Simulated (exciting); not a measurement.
# Core excitons at the Br K edge of TlBr, part 2 of 2

How far do the exchange and direct terms reshape the Br K edge of TlBr?

exciting sodium; X-ray absorption, core-level Bethe-Salpeter equation, exchange and statically screened direct term, Tamm-Dancoff, all-electron LAPW+lo LDA.

So far. Step 3 (A richer basis for the empty states): Against the first ground state the total energy moves by -4 meV an atom and the gap by 0.00 eV.

### 4. Screening, kernels and BSE for Br atom 2

The absorber has 6 Tl at 3.34 Å (octahedral, site symmetry m-3m).

File input.xml:

```
<input>
  <title>TlBr</title>
  <structure speciespath="." autormt="false" epslat="1.0e-5">
    <crystal>
      <basevect>0.0000000000 6.3155436289 6.3155436289</basevect>
      <basevect>6.3155436289 0.0000000000 6.3155436289</basevect>
      <basevect>6.3155436289 6.3155436289 0.0000000000</basevect>
    </crystal>
    <species speciesfile="Tl.xml" rmt="2.300">
      <atom coord="0.0000000000 0.0000000000 0.0000000000"/>
    </species>
    <species speciesfile="Br.xml" rmt="2.300">
      <atom coord="0.5000000000 0.5000000000 0.5000000000"/>
    </species>
  </structure>
  <groundstate do="skip" xctype="LDA_PW" ngridk="4 4 4" rgkmax="7" gmaxvr="14" nempty="8" swidth="0.001" maxscl="100" epsengy="1e-5"/>
  <xs xstype="BSE" ngridk="4 4 4" ngridq="4 4 4" vkloff="0.097 0.273 0.493" rgkmax="7" nempty="31" gqmax="3" lmaxapwwf="5" lmaxemat="2" broad="0.04630" tevout="true">
    <energywindow intv="487.818 489.435" points="439"/>
    <screening screentype="full" nempty="53"/>
    <BSE xas="true" xasspecies="2" xasatom="1" xasedge="K" bsetype="singlet" nstlxas="1 27"/>
    <qpointset>
      <qpoint>0 0 0</qpoint>
    </qpointset>
    <plan>
      <doonly task="xsgeneigvec"/>
      <doonly task="writepmatxs"/>
      <doonly task="scrgeneigvec"/>
      <doonly task="scrwritepmat"/>
      <doonly task="screen"/>
      <doonly task="scrcoulint"/>
      <doonly task="exccoulint"/>
    </plan>
  </xs>
</input>
```

File input.xml for the last start (plan only):

```
  <plan>
    <doonly task="bse"/>
  </plan>
```

Command:

```sh
$ OMP_NUM_THREADS=1 mpirun -n 4 exciting
$ OMP_NUM_THREADS=4 exciting
```

Numbers of over 12 decimals in the logs are rounded to 6 here.

The program printed:

```text
| EXCITING SODIUM started for task xsgeneigvec ( 301)                          =
One-shot GS runs for BSE calculations
One-shot GS runs for k+qmt/2 grids
Info(xsgeneigvec): Generating eigenvectors for Q-point      1
Info(xsgeneigvec): Generation of eigenvectors finished
| EXCITING SODIUM started for task writepmatxs ( 320)                          =
Info(writepmatxs): Momentum matrix elements finished
| EXCITING SODIUM started for task scrgeneigvec ( 401)                         =
One-shot GS runs for BSE calculations
One-shot GS runs for k+qmt/2 grids
Info(xsgeneigvec): Generating eigenvectors for Q-point      1
Using screening GS parameters.
Info(xsgeneigvec): Generation of eigenvectors finished
| EXCITING SODIUM started for task scrwritepmat ( 420)                         =
Info(writepmatxs): Momentum matrix elements finished
Info(scrwritepmat): Momentum matrix elements for screening finished
| EXCITING SODIUM started for task screen ( 430)                               =
Info(screenlauncher): Calculating screening for unshifted q-grid.
Info(screenlauncher): Number of q points:       8
Info(screenlauncher): lowest (partially)  unoccupied state:     19
Info(screenlauncher): highest (partially) occupied state  :     18
Info(screenlauncher): number of occupied states considered:   18
Info(screenlauncher): number of unoccupied states considered:   54
Info(screenlauncher): Starting loop over q-points
Info(screenlauncher): Screening for unshifted q-grid finished
Info(screenlauncher): Screening finished
| EXCITING SODIUM started for task scrcoulint ( 440)                           =
Info(scrcoulintlauncher): Setting up screened Coulomb interaction matrix W.
Info(scrcoulintlauncher): Using momentum transfer vectors from list :   1 to  1
Info(scrcoulintlauncher): Calculating screened Coulomb interaction matrix W
Info(scrcoulintlauncher): Momentum transfer list index: iqmt=  1
Info(scrcoulintlauncher): Momentum transfer: vqmtl=   0.000   0.000   0.000
Info(scrcoulintlauncher): Calculating RR block of W
Info(scrcoulint): Inspecting occupations...
Info(setranges_modxs): Number of non-reduced k-points:       64
Info(setranges_modxs): Number of states considered:       50
Info(setranges_modxs): Number of (partially) occupied states:       18
Info(setranges_modxs): Highest (partially) occupied states:       18
Info(setranges_modxs): Number of (partially) unoccupied states:       32
Info(setranges_modxs): Lowest (partially) unoccupied states:       19
Info(scrcoulint): Selecting transitions...
Info(select_transitions): Inspecting transitions in the  band interval:
  lowest occupied state:   1
  highest occupied state:   2
  lowest unoccupied state:  19
  highest unoccupied state:  45
  Opening gap with a scissor of:      0.000/H      0.000/eV
Info(select_transitions): Number of participating transitions:    3456
Info(scrcoulint): Size of file SCCLI will be about     0.090380 GB
Info(scrcoulint): Using q-grid
Info(scrcoulint): Number of reduced q-points:      8
Info(scrcoulint): Number of non-reduced q-points:     64
Info(scrcoulint): Calculating W(G1,G2,qr) fourier coefficients
Info(scrcoulint): Calculating W matrix elements
Info(scrcoulintlauncher): Screened coulomb interaction finished for iqmt=   1
| EXCITING SODIUM started for task exccoulint ( 441)                           =
Info(exccoulintlauncher): Setting up exchange interaction matrix V.
Info(exccoulintlauncher): Using momentum transfer vectors from list :   1 to  1
Info(exccoulintlauncher):Calculating exchange interaction matrix V
Info(exccoulintlauncher): Momentum transfer list index: iqmt=  1
Info(exccoulintlauncher): Momentum transfer: vqmtl=   0.000   0.000   0.000
Info(exccoulintlauncher): Calculating RR block of V
Info(exccoulint): Inspecting occupations...
Info(setranges_modxs): Number of non-reduced k-points:       64
Info(setranges_modxs): Number of states considered:       50
Info(setranges_modxs): Number of (partially) occupied states:       18
Info(setranges_modxs): Highest (partially) occupied states:       18
Info(setranges_modxs): Number of (partially) unoccupied states:       32
Info(setranges_modxs): Lowest (partially) unoccupied states:       19
Info(exccoulint): Selecting transitions...
Info(select_transitions): Inspecting transitions in the  band interval:
  lowest occupied state:   1
  highest occupied state:   2
  lowest unoccupied state:  19
  highest unoccupied state:  45
  Opening gap with a scissor of:      0.000/H      0.000/eV
Info(select_transitions): Number of participating transitions:    3456
Info(exccoulint): Size of file EXCLI will be about     0.090380 GB
Info(exccoulint): Generating plane wave matrix elements for momentum transfer iqmt=   1
  Timing (in seconds)	   :     887.048
Info(exccoulint): Generating V matrix elements
Info(exccoulint): Zeroing Coulomb potential at G+qmt index:  1
Info(exccoulintlauncher): Exchange interaction finished for iqmt=   1
| EXCITING SODIUM started for task bse ( 445)                                  =
Info(bselauncher): Init time:    1.741734
Info(bselauncher): Setting up and diagonalizing BSE Hamiltonian.
Info(bselauncher): Using momentum transfer vectors from list :   1 to  1
Info(bselauncher): Distributing qmt-points over   1 processes.
Info(bselauncher): BSE type: singlet
Info(bselauncher): Momentum transfer list index: iqmt=  1
Info(bselauncher): Momentum transfer: vqmtl=   0.000   0.000   0.000
Info(bse): Inspecting occupations...
Info(setranges_modxs): Number of non-reduced k-points:       64
Info(setranges_modxs): Number of states considered:       50
Info(setranges_modxs): Number of (partially) occupied states:       18
Info(setranges_modxs): Highest (partially) occupied states:       18
Info(setranges_modxs): Number of (partially) unoccupied states:       32
Info(setranges_modxs): Lowest (partially) unoccupied states:       19
Info(select_transitions): Inspecting transitions in the  band interval:
  lowest occupied state:   1
  highest occupied state:   2
  lowest unoccupied state:  19
  highest unoccupied state:  45
  Opening gap with a scissor of:      0.000/H      0.000/eV
Info(select_transitions): Number of participating transitions:    3456
Info(bse): Selecting transitions...
Info(bse):bsegap (eV): 13286.515366
Info(bse): Assembling BSE matrix
  RR/RA blocks of global BSE-Hamiltonian:
  Size of the Hamiltonian:    3456
  Number of k-points:      64
  Distributing matrix to   1 processes
  Local matrix shape   3456 x  3456
Info(bse): max local RAM needed for BSE matrices ~     0.177979 GB
Info(setup_bse_block): Setting up RR part of hamiltonian
Info(setup_bse_block): Singlet spin state
Info(bse): Diagonalizing RR Hamiltonian (TDA)
Info(bse): Invoking Lapack routine ZHEEVR
      3456 eigen solutions found in the interval:
         i1=       1 i2=    3456
Info(bse): Writing excition energies and oscillator strengths to text file.
Info(makespectrum_dist): Making spectrum using formula for coupling with time reversed AR basis.
Info(makespectrum_dist): Using formalism for vanishing momentum transfer.
Info(writederived): Writing quantities derived from the macroscopic dielectric function.
Info(bselauncher): Spectrum finished for iqmt=  1
Info(bselauncher): All done for BSE type singlet
```

Wall time 23 min (4 MPI ranks of Intel Xeon at 2.70GHz, shared host).

Wall time by task: xsgeneigvec 8.9 s, writepmatxs 12 s, scrgeneigvec 5.2 s, scrwritepmat 6 s, screen 78 s, scrcoulint 5 min, exccoulint 15 min, bse 54 s.

The Br K spectrum of Br atom 2 (energy from the Kohn–Sham onset, core level to the lowest empty state found on the meshes used, 13286.19 eV; the ground-state mesh sets it, and the shifted mesh has its lowest transition 0.32 eV above it; Im ε scaled to the maximum of the singlet run; cut below the end of the band set):

```csv
E (eV),Im ε
-8.5,0.03
-8.0,0.03
-7.5,0.03
-7.0,0.04
-6.5,0.04
-6.0,0.05
-5.5,0.05
-5.0,0.06
-4.5,0.07
-4.0,0.08
-3.5,0.10
-3.0,0.12
-2.5,0.15
-2.0,0.19
-1.5,0.25
-1.0,0.35
-0.5,0.50
0.0,0.69
0.5,0.88
1.0,0.99
1.5,0.98
2.0,0.84
2.5,0.65
3.0,0.48
3.5,0.37
4.0,0.30
4.5,0.26
5.0,0.25
5.5,0.26
6.0,0.28
6.5,0.31
7.0,0.34
7.5,0.39
8.0,0.44
8.5,0.50
9.0,0.55
9.5,0.59
10.0,0.60
10.5,0.58
11.0,0.54
11.5,0.51
12.0,0.49
12.5,0.48
13.0,0.48
13.5,0.49
14.0,0.50
14.5,0.51
15.0,0.52
15.5,0.52
16.0,0.51
16.5,0.48
17.0,0.44
17.5,0.40
18.0,0.37
18.5,0.35
19.0,0.33
19.5,0.31
20.0,0.29
20.5,0.28
21.0,0.28
```

Maxima (height): 1.2 eV (1.00), 9.9 eV (0.60) and 15.3 eV (0.53).

The Hamiltonian has 3456 rows. The lowest groups of eigenvalues and the brightest ones, on the scale above (the program counts from the shifted mesh's onset, 0.32 eV higher). Core spinors bring spin-forbidden partners, so dark means forbidden by spin or by symmetry, and the shifted mesh splits states that symmetry would keep together:

```csv
energy (eV),states within 10 meV,relative strength
-0.420,2,0.021
-0.118,2,0.0032
-0.103,4,0.021
0.056,2,0.60
0.233,4,0.24
0.254,4,0.53
0.397,2,0.67
0.572,4,0.67
1.207,4,1.00
1.406,2,0.98
1.451,2,0.71
1.552,2,0.97
1.705,4,0.99
```

### 5. Independent particles

Changes to input.xml since step 4:

```diff
@@ -19,3 +19,3 @@
     <screening screentype="full" nempty="53"/>
-    <BSE xas="true" xasspecies="2" xasatom="1" xasedge="K" bsetype="singlet" nstlxas="1 27"/>
+    <BSE xas="true" xasspecies="2" xasatom="1" xasedge="K" bsetype="IP" nstlxas="1 27"/>
     <qpointset>
@@ -24,9 +24,3 @@
     <plan>
-      <doonly task="xsgeneigvec"/>
-      <doonly task="writepmatxs"/>
-      <doonly task="scrgeneigvec"/>
-      <doonly task="scrwritepmat"/>
-      <doonly task="screen"/>
-      <doonly task="scrcoulint"/>
-      <doonly task="exccoulint"/>
+      <doonly task="bse"/>
     </plan>
```

Command:

```sh
$ OMP_NUM_THREADS=4 exciting
```

The program printed:

```text
| EXCITING SODIUM started for task bse ( 445)                                  =
Info(bselauncher): Init time:    1.633180
Info(bselauncher): Setting up and diagonalizing BSE Hamiltonian.
Info(bselauncher): Using momentum transfer vectors from list :   1 to  1
Info(bselauncher): Distributing qmt-points over   1 processes.
Info(bselauncher): BSE type: IP
Info(bselauncher): Momentum transfer list index: iqmt=  1
Info(bselauncher): Momentum transfer: vqmtl=   0.000   0.000   0.000
Info(bse): Inspecting occupations...
Info(setranges_modxs): Number of non-reduced k-points:       64
[...]
highest unoccupied state:  45
  Opening gap with a scissor of:      0.000/H      0.000/eV
Info(select_transitions): Number of participating transitions:    3456
Info(bse): Selecting transitions...
Info(bse):bsegap (eV): 13286.515366
Info(bse): IP requested, nothing much to do
Info(bse): Writing excition energies and oscillator strengths to text file.
Info(makespectrum_dist): Making spectrum using formula for coupling with time reversed AR basis.
Info(makespectrum_dist): Using formalism for vanishing momentum transfer.
Info(writederived): Writing quantities derived from the macroscopic dielectric function.
Info(bselauncher): Spectrum finished for iqmt=  1
Info(bselauncher): All done for BSE type IP
```

It took 3 s on 4 threads.

Maxima (height): 2.8 eV (0.78), 11.4 eV (0.53) and 16.9 eV (0.61). Against the singlet run the r.m.s. difference is 44 %. Moving the earlier curve by +1.7 eV leaves 20 %. The highest maximum lies at 2.8 eV (0.78), against 1.2 eV (1.00).

### 6. Exchange alone

Changes to input.xml since step 5:

```diff
@@ -19,3 +19,3 @@
     <screening screentype="full" nempty="53"/>
-    <BSE xas="true" xasspecies="2" xasatom="1" xasedge="K" bsetype="IP" nstlxas="1 27"/>
+    <BSE xas="true" xasspecies="2" xasatom="1" xasedge="K" bsetype="RPA" nstlxas="1 27"/>
     <qpointset>
```

Command:

```sh
$ OMP_NUM_THREADS=4 exciting
```

The program printed:

```text
| EXCITING SODIUM started for task bse ( 445)                                  =
Info(bselauncher): Init time:    1.667504
Info(bselauncher): Setting up and diagonalizing BSE Hamiltonian.
Info(bselauncher): Using momentum transfer vectors from list :   1 to  1
Info(bselauncher): Distributing qmt-points over   1 processes.
Info(bselauncher): BSE type: RPA
Info(bselauncher): Momentum transfer list index: iqmt=  1
Info(bselauncher): Momentum transfer: vqmtl=   0.000   0.000   0.000
Info(bse): Inspecting occupations...
Info(setranges_modxs): Number of non-reduced k-points:       64
[...]
Info(setup_bse_block): Setting up RR part of hamiltonian
Info(setup_bse_block): Using RPA approximation
Info(bse): Diagonalizing RR Hamiltonian (TDA)
Info(bse): Invoking Lapack routine ZHEEVR
      3456 eigen solutions found in the interval:
         i1=       1 i2=    3456
Info(bse): Writing excition energies and oscillator strengths to text file.
Info(makespectrum_dist): Making spectrum using formula for coupling with time reversed AR basis.
Info(makespectrum_dist): Using formalism for vanishing momentum transfer.
Info(writederived): Writing quantities derived from the macroscopic dielectric function.
Info(bselauncher): Spectrum finished for iqmt=  1
Info(bselauncher): All done for BSE type RPA
```

Run time: 54 s. Hardware: 4 threads.

Maxima (height): 2.8 eV (0.78), 11.4 eV (0.53) and 16.9 eV (0.61). The spectrum is that of the independent-particle run within 1 %.

### 7. Coarser mesh

Changed against the first singlet run: k mesh from 4×4×4 to 2×2×2.

Changes to input.xml since step 6:

```diff
@@ -16,6 +16,6 @@
   <groundstate do="skip" xctype="LDA_PW" ngridk="4 4 4" rgkmax="7" gmaxvr="14" nempty="8" swidth="0.001" maxscl="100" epsengy="1e-5"/>
-  <xs xstype="BSE" ngridk="4 4 4" ngridq="4 4 4" vkloff="0.097 0.273 0.493" rgkmax="7" nempty="31" gqmax="3" lmaxapwwf="5" lmaxemat="2" broad="0.04630" tevout="true">
+  <xs xstype="BSE" ngridk="2 2 2" ngridq="2 2 2" vkloff="0.097 0.273 0.493" rgkmax="7" nempty="31" gqmax="3" lmaxapwwf="5" lmaxemat="2" broad="0.04630" tevout="true">
     <energywindow intv="487.818 489.435" points="439"/>
     <screening screentype="full" nempty="53"/>
-    <BSE xas="true" xasspecies="2" xasatom="1" xasedge="K" bsetype="RPA" nstlxas="1 27"/>
+    <BSE xas="true" xasspecies="2" xasatom="1" xasedge="K" bsetype="singlet" nstlxas="1 27"/>
     <qpointset>
@@ -24,3 +24,9 @@
     <plan>
-      <doonly task="bse"/>
+      <doonly task="xsgeneigvec"/>
+      <doonly task="writepmatxs"/>
+      <doonly task="scrgeneigvec"/>
+      <doonly task="scrwritepmat"/>
+      <doonly task="screen"/>
+      <doonly task="scrcoulint"/>
+      <doonly task="exccoulint"/>
     </plan>
```

File input.xml for the last start (plan only):

```
  <plan>
    <doonly task="bse"/>
  </plan>
```

Command:

```sh
$ OMP_NUM_THREADS=1 mpirun -n 4 exciting
$ OMP_NUM_THREADS=4 exciting
```

The program printed:

```text
| EXCITING SODIUM started for task xsgeneigvec ( 301)                          =
One-shot GS runs for BSE calculations
One-shot GS runs for k+qmt/2 grids
Info(xsgeneigvec): Generating eigenvectors for Q-point      1
Info(xsgeneigvec): Generation of eigenvectors finished
| EXCITING SODIUM started for task writepmatxs ( 320)                          =
Info(writepmatxs): Momentum matrix elements finished
| EXCITING SODIUM started for task scrgeneigvec ( 401)                         =
One-shot GS runs for BSE calculations
One-shot GS runs for k+qmt/2 grids
[...]
Info(setup_bse_block): Setting up RR part of hamiltonian
Info(setup_bse_block): Singlet spin state
Info(bse): Diagonalizing RR Hamiltonian (TDA)
Info(bse): Invoking Lapack routine ZHEEVR
       432 eigen solutions found in the interval:
         i1=       1 i2=     432
Info(bse): Writing excition energies and oscillator strengths to text file.
Info(makespectrum_dist): Making spectrum using formula for coupling with time reversed AR basis.
Info(makespectrum_dist): Using formalism for vanishing momentum transfer.
Info(writederived): Writing quantities derived from the macroscopic dielectric function.
Info(bselauncher): Spectrum finished for iqmt=  1
Info(bselauncher): All done for BSE type singlet
```

The job ended after 2.8 min (4 MPI ranks).

These settings are cheaper. The spectrum differs from the singlet run by 5 % r.m.s. The first bright state moves from 0.06 to -0.47 eV. The lowest bare transition of this run lies at 0.89 eV, against 0.32. A coarse mesh samples few band energies, and it inflates the long-range part of the attraction.

```csv
E (eV),first run,this run
-8.0,0.03,0.03
-7.0,0.04,0.04
-6.0,0.05,0.05
-5.0,0.06,0.06
-4.0,0.08,0.08
-3.0,0.12,0.12
-2.0,0.19,0.20
-1.0,0.35,0.38
0.0,0.69,0.70
1.0,0.99,1.00
2.0,0.84,0.80
3.0,0.48,0.43
4.0,0.30,0.28
5.0,0.25,0.25
6.0,0.28,0.28
7.0,0.34,0.36
8.0,0.44,0.48
9.0,0.55,0.56
10.0,0.60,0.58
11.0,0.54,0.54
12.0,0.49,0.50
13.0,0.48,0.50
14.0,0.50,0.50
15.0,0.52,0.50
16.0,0.51,0.47
17.0,0.44,0.41
18.0,0.37,0.41
19.0,0.33,0.37
20.0,0.29,0.30
21.0,0.28,0.29
```

### 8. The levels of theory side by side

```csv
level,curve passes 0.15 (eV),highest maximum (eV),its height
IP,-0.5,2.8,0.78
RPA,-0.5,2.8,0.78
singlet,-2.4,1.2,1.00
```

```csv
E (eV),IP,RPA,singlet
-8.0,0.02,0.02,0.03
-7.0,0.02,0.02,0.04
-6.0,0.03,0.03,0.05
-5.0,0.03,0.03,0.06
-4.0,0.04,0.04,0.08
-3.0,0.06,0.06,0.12
-2.0,0.08,0.08,0.19
-1.0,0.12,0.12,0.35
0.0,0.21,0.21,0.69
1.0,0.37,0.37,0.99
2.0,0.62,0.62,0.84
3.0,0.77,0.77,0.48
4.0,0.51,0.51,0.30
5.0,0.30,0.30,0.25
6.0,0.24,0.24,0.28
7.0,0.24,0.24,0.34
8.0,0.28,0.28,0.44
9.0,0.36,0.36,0.55
10.0,0.45,0.45,0.60
11.0,0.52,0.52,0.54
12.0,0.52,0.52,0.49
13.0,0.50,0.50,0.48
14.0,0.51,0.51,0.50
15.0,0.54,0.54,0.52
16.0,0.59,0.59,0.51
17.0,0.61,0.61,0.44
18.0,0.57,0.57,0.37
19.0,0.52,0.52,0.33
20.0,0.49,0.49,0.29
21.0,0.44,0.44,0.28
```

### 9. What came out

| Property | Result |
| --- | --- |
| absorber and edge | Br K, atom 2 |
| surroundings | 6 Tl at 3.34 Å (octahedral, site symmetry m-3m) |
| first bright state | 0.06 eV from the Kohn–Sham onset, on this mesh |
| highest maximum | 1.2 eV |
| cost of the BSE run | 23 min on 4 MPI ranks of Intel Xeon at 2.70GHz, shared host; the last task ran on as many threads |

What this shows: Is a core exciton bound? Undecided on this mesh: the first bright state (over 5 % of the brightest) lies at 0.06 eV from the Kohn–Sham onset and at -0.27 eV from the lowest bare transition of its own mesh; weaker or dark states reach down to -0.42 eV. Exchange alone changes the independent-particle spectrum by 0.0 % r.m.s. A mesh of 64 points doesn't converge binding energies, and fine structure above the first lines is partly noise of the mesh. Exchange and the short-range direct term aren't converged in the kernel cutoff. The zero comes from the unshifted 4×4×4 ground-state mesh; it is exact only where the band minimum lies on that mesh. The Kohn–Sham onset, 13286 eV, is no photon energy: the scale needs a rigid shift. No quasiparticle correction widens the gap or stretches the bands. Vibrations and energy-dependent lifetimes are left out. The structure is a Materials Project entry, computed there, and may be a hypothetical form.

[Banner, clock and machine lines of the logs are left out without a mark of their own.]

[Logs are printed without paths, hosts, clocks, repeated set-up lines and the standing remarks that a program may print on its own settings, such as how far it seeks lower states.]

[Hosts, paths, dates, database ids (printed as entryN), source tags and the programs' standing remarks are cut or masked in the printed files.]
